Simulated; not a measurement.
# Debugging a many-body input for CdF2 (Fm-3m)

What is wrong with this input for CdF2 (Fm-3m)?

Calculated with an electronic-structure code; G0W0 on PBE, plane waves, PAW; PAW set soft_1.

### 1. The structure

The structure is cubic, space group Fm-3m (No. 225). The conventional cell has a = 5.388 Å, b = 5.388 Å, c = 5.388 Å, α = 90.00°, β = 90.00°, γ = 90.00°. Nearest to Cd lie 8 F at 2.33 Å. Nearest to F lie 4 Cd at 2.33 Å. Farther neighbours and most contacts between anions are not listed.

Coordinates:

```cif
data_structure
_symmetry_space_group_name_H-M 'P 1'
_symmetry_Int_Tables_number 1
_cell_length_a 3.8099
_cell_length_b 3.8099
_cell_length_c 3.8099
_cell_angle_alpha 60.000
_cell_angle_beta 60.000
_cell_angle_gamma 60.000
_cell_volume 39.10
loop_
_atom_site_label
_atom_site_type_symbol
_atom_site_fract_x
_atom_site_fract_y
_atom_site_fract_z
_atom_site_occupancy
Cd1 Cd 0.00000 0.00000 0.00000 1
F2 F 0.25000 0.25000 0.25000 1
F3 F 0.75000 0.75000 0.75000 1
```

The cell and positions come from the Crystallography Open Database and are kept as given unless a step says otherwise.

### 2. First try

Contents of input.yaml:

```yaml
crystal:
  lattice:
    - [0.0, 2.694, 2.694]
    - [2.694, 0.0, 2.694]
    - [2.694, 2.694, 0.0]
  atoms:
    - { symbol: Cd, position: [0.0, 0.0, 0.0] }
    - { symbol: F, position: [0.25, 0.25, 0.25] }
    - { symbol: F, position: [0.75, 0.75, 0.75] }
kpoints:
  mp_grid: { grid: [2, 2, 2] }
hamiltonian:
  xc: pbe
  pseudopotentials: { kind: paw, paw: { folder: soft_1 } }
scf:
  occupations: { method: fixed }
gw:
  n_empty_bands: 63
  ecut_chi: 80
  qp_bands: [v2, c2]
  qp_kpoints: band_edges
  screening: { model: contour_deformation }
```

On the command line:

```bash
> dft run input.yaml --threads 24 --pin off --max-ram 82944MiB --backend cuda --events-out ev --progress --plain --runs-dir out --devices 1 --max-vram 78GiB
```

Numbers of over 12 decimals in the logs are rounded to 6 here.

The log of the run:

```text
GPUs: using 1 of 1 available (devices: 1).
Engine: dft, aarch64-unknown-linux-gnu
Pseudopotentials: kind: paw
Pseudopotential: Cd, paw, valence charge 20, recommended cutoff 420 eV (normal), soft_1/Cd.paw
Pseudopotential: F, paw, valence charge 7, recommended cutoff 420 eV (normal), soft_1/F.paw
Functional definition: PBE
  parameter kappa = 0.804
  parameter beta = 0.066725
  exchange = pbe_x(kappa = kappa, mu = beta*pi^2/3)
  correlation = pbe_c(beta = beta)
device memory: the entry about to start is reckoned to put 0.8 GiB on a device that reports 163.5 GiB free (of which the cap on the GPU budget leaves the run 78.0 GiB)
GPU FFT provider: cuFFT
GPU libraries: cuBLAS 13.8.1, cuFFT 12.4.0, cuSOLVER 12.3.2
GPU matrix products: emulated (plane waves: as basis.precision tells), large ones in fixed point in workspaces of 1.00 GiB
Crystal: 3 atoms, lattice volume = 39.104 Å³
Basis set: ecut = 420 eV, 749 PW (Γ)
Bands: 21, of which v1, the nominal top of the filled ones, is band 17 counted from 1 (16 counted from 0)
Symmetry: 48 space group operations
Space group: Fm-3m (ITA 225), of the structure as read, at distance tolerance 3.4e-5 Å
k-points: 3 of 8
Non-local potential: Cd, projectors of the file, l = 0: 3, l = 1: 2, l = 2: 2, l = 3: 1
Non-local potential: F, projectors of the file, l = 0: 2, l = 1: 2, l = 2: 1
PAW form: soft (Blöchl's): semilocal exchange-correlation on the pseudo side does not see the compensation charge
PAW one-centre angular grid: Cd, 590 points (default); XC on 64 Gauss nodes
PAW one-centre angular grid: F, 110 points (default); XC on 64 Gauss nodes
Initial density: superposition of atomic densities (chi_scale 0.1, normalization cell, long waves kept (reshape's long-wave potential 0.00 eV rms))
Initial wavefunctions: pseudopotential atomic-orbital guess
GPU buffer pool allocated for 19683 grid points (all kernels)
GPU transforms: local potential and band sums: pruned to the plane-wave sphere, on 25×25×25
Functional: x = pbe(κ = 0.804, μ = 0.219515), c = pbe(β = 0.066725)
SCF iter   1: F=—  HF=-9877.108170 eV  |F-HF|=—  |Δ(HF+E_count)|=         —  Δρ=2.08e-1  dr2=1.45e1  ethr=3.10e-3  ⟨swp⟩=4.3  Hψ=243  notcnv=0  defer=3
preconditioner: auto → none  [insulator: Δε(μ)=0.369 eV  Ē_g=17.350 eV  n_scr=14 (ndim 8)  ℏωp=30.3 eV  f_vac=0.099  ε∞_Penn≈4.0]
SCF iter   2: F=—  HF=-9873.189589 eV  |F-HF|=—  |Δ(HF+E_count)|=    3.92e0  Δρ=1.23e-1  dr2=3.59e0  ethr=3.10e-3  ⟨swp⟩=3.7  Hψ=174  notcnv=0  defer=4
SCF iter   3: F=—  HF=-9872.096603 eV  |F-HF|=—  |Δ(HF+E_count)|=    1.09e0  Δρ=2.01e-2  dr2=7.31e-2  ethr=3.10e-3  ⟨swp⟩=3.0  Hψ=133  notcnv=0  defer=1
SCF iter   4: F=—  HF=-9872.102222 eV  |F-HF|=—  |Δ(HF+E_count)|=   5.62e-3  Δρ=5.92e-3  dr2=4.82e-3  ethr=2.15e-4  ⟨swp⟩=2.0  Hψ=95  notcnv=0  defer=4
SCF iter   5: F=—  HF=-9872.105790 eV  |F-HF|=—  |Δ(HF+E_count)|=   3.57e-3  Δρ=5.07e-4  dr2=5.65e-5  ethr=1.42e-5  ⟨swp⟩=2.0  Hψ=119  notcnv=0  defer=4
SCF iter   6: F=—  HF=-9872.105874 eV  |F-HF|=—  |Δ(HF+E_count)|=   8.43e-5  Δρ=7.26e-5  dr2=2.18e-6  ethr=1.66e-7  ⟨swp⟩=2.0  Hψ=122  notcnv=0  defer=1
SCF iter   7: F=-9872.105873 eV  HF=-9872.105873 eV  |F-HF|=3.27e-9  |Δ(HF+E_count)|=   7.36e-7  Δρ=1.54e-5  dr2=4.22e-8  ethr=2.94e-10  ⟨swp⟩=4.7  Hψ=240  notcnv=0
SCF 1 converged in 7 iterations: F = -9872.105873 eV  dr2 = 4.22e-8
[...]
device memory: the entry about to start is reckoned to put 1.2 GiB on a device that reports 163.5 GiB free (of which the cap on the GPU budget leaves the run 78.0 GiB)
NSCF: frozen V_eff on 3 k-points
[...]
device memory: the entry about to start is reckoned to put 1.3 GiB on a device that reports 163.5 GiB free (of which the cap on the GPU budget leaves the run 78.0 GiB)
NSCF: frozen V_eff on 3 k-points
G₀W₀ screening: q 1/3
[... further progress lines ...]
device memory: the entry about to start is reckoned to put 0.3 GiB on a device that reports 163.4 GiB free (of which the cap on the GPU budget leaves the run 78.0 GiB)
NSCF: frozen V_eff on 1 k-points
device memory: the entry about to start is reckoned to put 0.3 GiB on a device that reports 163.4 GiB free (of which the cap on the GPU budget leaves the run 78.0 GiB)
NSCF: frozen V_eff on 1 k-points
SCF converged after 7 iterations
Free energy (F): -9872.105873 eV
Harris-Foulkes:  -9872.105873 eV  (|F-HF|=3.27e-9)
Internal energy: -9872.105873 eV  (E = F + TS)
E sigma→0 (E₀):  -9872.105873 eV
Fermi energy:    6.399114 eV
--- Per-component energies (eV) ---
  E_band       = -480.056790
  E_kinetic    = 836.493646
  E_local      = -4267.937941  (includes V_loc(G=0)·N_el)
  E_nonlocal   = 298.990434
  E_hartree    = 1876.648156
  E_xc         = -309.645963
  E_vxc        = -392.368925  (∫ρ·V_xc dr)
  E_paw        = -4512.799584  (= ΣΔE_a)
  E_vpaw       = -708.528600  (= ΣTr[D̂ρ^β])
  E_aug_tail   = 0.002012  (compensation charges beyond the density's cutoff)
  E_ewald      = -3793.856633
  E_smearing   = -0.000000  (= −TS)
  E_closure    = 0.000000  (closes the sum)
  Σ components = -9872.105873   (vs F -9872.105873, Δ=0.00e0)
--- Band table (eV) ---
  k-point 0: bands = [... 13 lower, 5.5154, 5.9766, 5.9766, 5.9766, 9.5476, 19.1444, 19.1444, 19.1444]
  k-point 1: bands = [... 13 lower, 4.6481, 4.6481, 6.0834, 6.0834, 13.6531, 15.6304, 20.9539, 20.9539]
  k-point 2: bands = [... 13 lower, 3.5291, 5.9856, 6.3991, 6.3991, 14.4784, 16.1276, 18.4115, 20.7401]
--- G₀W₀: contour deformation, 6 samples at zero and on the imaginary axis and 1 off it, 8 q-points, 63 empty bands' worth ---
  eigenvalues of the whole cell's RPA ε∞ on this k-mesh (on a slab, of 1 + 4πα/V) = 3.5061, 3.5061, 3.5061; static W/v taken at q = 0 is 0.285213
  bands read: the sum over 80 bands ends inside a degenerate multiplet in 1 slot, whose members it reads at an even weight; the widest, k=1: bands 80 to 81 (counted from 1) at 1/2 each
  gw.qp_kpoints: band_edges: 3 of 3 stored k-points solved, in 1 pass; an edge of the gap read off the rows below is read off those points alone
    ik  band        ε_KS         Σx   Σc(E_QP)       V_xc       Z   E_QP_lin       E_QP  E_QP is
     0    16      5.9766   -35.1762     6.2374   -27.5694  0.7514     4.5580     4.6072  root
     0    17      5.9766   -35.1762     6.2374   -27.5694  0.7514     4.5580     4.6072  root
     0    18      9.5476    -8.7080    -4.2687   -13.7586  0.8166    10.3409    10.3294  root
     0    19     19.1444    -5.3381    -4.7956   -11.0114  0.8048    20.0369    20.0220  root
     1    16      6.0834   -34.4593     6.2703   -26.8774  0.7484     4.7272     4.7719  root
     1    17      6.0834   -34.4593     6.2703   -26.8774  0.7484     4.7272     4.7719  root
     1    18     13.6531   -12.9381    -4.1639   -18.5067  0.7894    15.1056    15.0577  root
     1    19     15.6304    -8.4535    -3.8890   -13.1352  0.8064    16.4338    16.4231  root
     2    16      6.3991   -33.5575     6.3382   -26.0237  0.7439     5.1678     5.2035  root
     2    17      6.3991   -33.5575     6.3382   -26.0237  0.7439     5.1678     5.2035  root
     2    18     14.4784   -11.9860    -4.5383   -18.0109  0.7906    16.0206    15.9649  root
     2    19     16.1276    -7.0915    -4.5975   -12.5790  0.8081    17.0342    17.0176  root
```

Wall time 1.2 s (1 × NVIDIA GB200 (shared by 2 runs) with 24 threads of Arm Neoverse V2, shared host); peak memory 1.1 GiB; 2.5 s of CPU time.

**Diagnosis.**

The run ended normally, though the input holds a fault or crude settings.

The fault: G0W0 on a mesh far too coarse. So few points can't sample the density or the screening, and the band edges may lie elsewhere in the zone.

It printed a gap of 5.13 eV, which is an artefact of the settings.

### 3. A better input

G0W0 replaces the xc potential by the self-energy, built once from these orbitals. Only a window of levels is corrected, while the sums run over the empty bands that the input names. This step takes PAW set soft_1 files.

input.yaml: that of step 2 with these lines changed.

```diff
@@ -10,3 +10,3 @@
 kpoints:
-  mp_grid: { grid: [2, 2, 2] }
+  mp_grid: { grid: [6, 6, 6] }
 hamiltonian:
@@ -17,4 +17,4 @@
 gw:
-  n_empty_bands: 63
-  ecut_chi: 80
+  n_empty_bands: 116
+  ecut_chi: 120
   qp_bands: [v2, c2]
```

The log of the run:

```text
GPUs: using 1 of 1 available (devices: 1).
[...]
Crystal: 3 atoms, lattice volume = 39.104 Å³
Basis set: ecut = 420 eV, 749 PW (Γ)
Bands: 21, of which v1, the nominal top of the filled ones, is band 17 counted from 1 (16 counted from 0)
[... 1 set-up line as in the run before ...]
[...]
k-points: 16 of 216
[...]
SCF iter   1: F=—  HF=-9877.399067 eV  |F-HF|=—  |Δ(HF+E_count)|=         —  Δρ=2.13e-1  dr2=1.54e1  ethr=3.10e-3  ⟨swp⟩=4.8  Hψ=1266  notcnv=0  defer=27
[...]
SCF iter   8: F=-9872.213641 eV  HF=-9872.213641 eV  |F-HF|=2.03e-8  |Δ(HF+E_count)|=   5.08e-7  Δρ=9.87e-6  dr2=3.04e-8  ethr=2.94e-10  ⟨swp⟩=3.6  Hψ=1336  notcnv=0
SCF 1 converged in 8 iterations: F = -9872.213641 eV  dr2 = 3.04e-8
[...]
NSCF: frozen V_eff on 16 k-points, pencils in batches of 32, up to order 84
[...]
1    19     18.0313    -6.1342    -4.3956   -11.5047  0.8363    19.0142    19.0062  root
     2    16      6.0077   -34.2796     5.8647   -26.8846  0.7705     4.4389     4.4773  root
     2    17      6.0077   -34.2796     5.8647   -26.8846  0.7705     4.4389     4.4773  root
     2    18     12.3705   -12.5937    -3.4877   -17.3338  0.8307    13.6382    13.6228  root
     2    19     16.5303    -7.7873    -4.0479   -12.8624  0.8326    17.5676    17.5574  root
     3    16      6.0356   -34.3253     5.8629   -26.9337  0.7707     4.4686     4.5068  root
     3    17      6.0356   -34.3253     5.8629   -26.9337  0.7707     4.4686     4.5068  root
     3    18     13.6270   -13.0369    -3.9259   -18.4820  0.8211    15.1752    15.1461  root
[...]
15    16      5.8483   -31.9864     6.2280   -24.3668  0.7511     4.4215     4.4568  root
    15    17      6.4110   -33.4992     5.9581   -26.1523  0.7648     4.9921     5.0222  root
    15    18     14.5083   -12.3589    -4.3308   -18.3170  0.8181    16.1718    16.1356  root
    15    19     17.1123    -8.2097    -4.3341   -13.6512  0.8306    18.2368    18.2197  root
[key lines of the parts left out:]
SCF converged after 8 iterations
Free energy (F): -9872.213641 eV
Fermi energy:    6.410965 eV
```

The job ended after 4.3 s (1 × NVIDIA GB200 (shared by 2 runs) with 24 threads; peak memory 1.2 GiB; 15 s of CPU time).

Numbers from this step:

| Property | Result |
| --- | --- |
| bands summed | 133 |
| RPA ε∞ on this mesh (eigenvalues) | 2.781, 2.781, 2.781 |
| plane waves in the screening matrix | 113 |
| q-points in the mesh | 216 |
| G0W0 gap on the mesh | 5.341 eV |
| k of the valence top | 0.1667, -0.5, -0.3333 |
| k of the conduction bottom | 0, 0, 0 |
| starting gap on the mesh | 3.118 eV |
| Z at the valence top | 0.7648 |
| Z at the conduction bottom | 0.8576 |
| least direct G0W0 gap on the computed points | 6.020 eV |

The gap on the mesh goes from 3.12 eV to 5.34 eV, a correction of +2.22 eV. Between the two edge states, bare exchange in place of the xc potential would open the gap by 11.85 eV, and correlation takes back 9.63 eV.

### 4. Outcome

| Quantity | Value |
| --- | --- |
| first try | converged after 1.2 s |
| better run | G0W0 gap on the mesh 5.34 eV (6×6×6 mesh, 116 empty bands, screening to 120 eV, PAW set soft_1 files) |

The second run differs in: mesh, empty bands and screening cutoff (eV). Bands and cutoff are finite, so the gap is not at the basis limit. The miss can reach some tenths of an eV and take either sign; the mesh is an error of its own. A d shell, filled or nearly so, lies near the gap. One-shot GW converges very slowly in bands there, not always from below, and on a semilocal start the gap tends to come out low; starts rich in exact exchange can overshoot instead. The many-body steps are scalar-relativistic: spin-orbit coupling is not in them.

[Paths, hosts, dates, memory and timing lines, banners, echoed tables and standing remarks are left out of the program output.]

[Logs are printed without paths, hosts, clocks, repeated set-up lines and the standing remarks that a program may print on its own settings, such as how far it seeks lower states.]

[Runs of the session that timed out or met a known fault of the program may be left out.]

[Cells called generated may have been cut or substituted from an entry of the Crystallography Open Database or the Materials Project.]

[Hosts, paths, dates, database ids (printed as entryN), source tags and the programs' standing remarks are cut or masked in the printed files.]
